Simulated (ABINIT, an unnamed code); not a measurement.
An input for ABINIT 10.8.3.22 (patched build) (CsBr (Pm-3m)):

```
acell 3*1.0 Angstrom
rprim 
  4.286000000000 0.000000000000 0.000000000000
  0.000000000000 4.286000000000 0.000000000000
  0.000000000000 0.000000000000 4.286000000000
ntypat 2
znucl 55 35
natom 2
typat 1 2
xred 
  0.000000000000 0.000000000000 0.000000000000
  0.500000000000 0.500000000000 0.500000000000
pp_dirpath "pseudos"
pseudos "Cs.upf, Br.upf"
ecut 19
ngkpt 4 4 4
nshiftk 1
shiftk 0 0 0
kptopt 1
chksymbreak 0
istwfk *1
occopt 1
irdwfk 1
optdriver 4
nband 60
gwcalctyp 0
ecutsigx 19
symsigma 1
nkptgw 1
kptgw 
  0.0000000000 0.0000000000 0.0000000000
bdgw 
  6 11
ecuteps 4.2
irdscr 1
ppmodel 1
indata_prefix "in"
outdata_prefix "out"
tmpdata_prefix "tmp"
```

The database entry behind the starting cell differs from later determinations by our own check (0.1 to 0.3 % short, probably kX units), so it need not match the best structure at ambient conditions.

```sh
abinit run.abi > log
```

**Question.** How long will it take on 1 MPI rank of Arm Neoverse N1, shared host, and how much memory?

It took 16 s; on shared hardware allow 7.8 s to 31 s. Peak host memory was 0.24 GiB.

[Paths, hosts, dates, memory and timing lines, banners, echoed tables and standing remarks are left out of the program output.]

[Logs are printed without paths, hosts, clocks, repeated set-up lines and the standing remarks that a program may print on its own settings, such as how far it seeks lower states.]

[Runs of the session that timed out or met a known fault of the program may be left out.]

[Hosts, paths, dates, database ids (printed as entryN), source tags and the programs' standing remarks are cut or masked in the printed files.]

[G0W0 gaps are taken among the corrected bands and points alone; a level outside them can change the order at an edge.]

[Where the unnamed code stands beside ABINIT at settings called matched, ABINIT's density can come from a denser mesh and the files from another edition; pairs whose starting gaps differed by over 0.03 eV were left out, so agreement reads better than it is.]
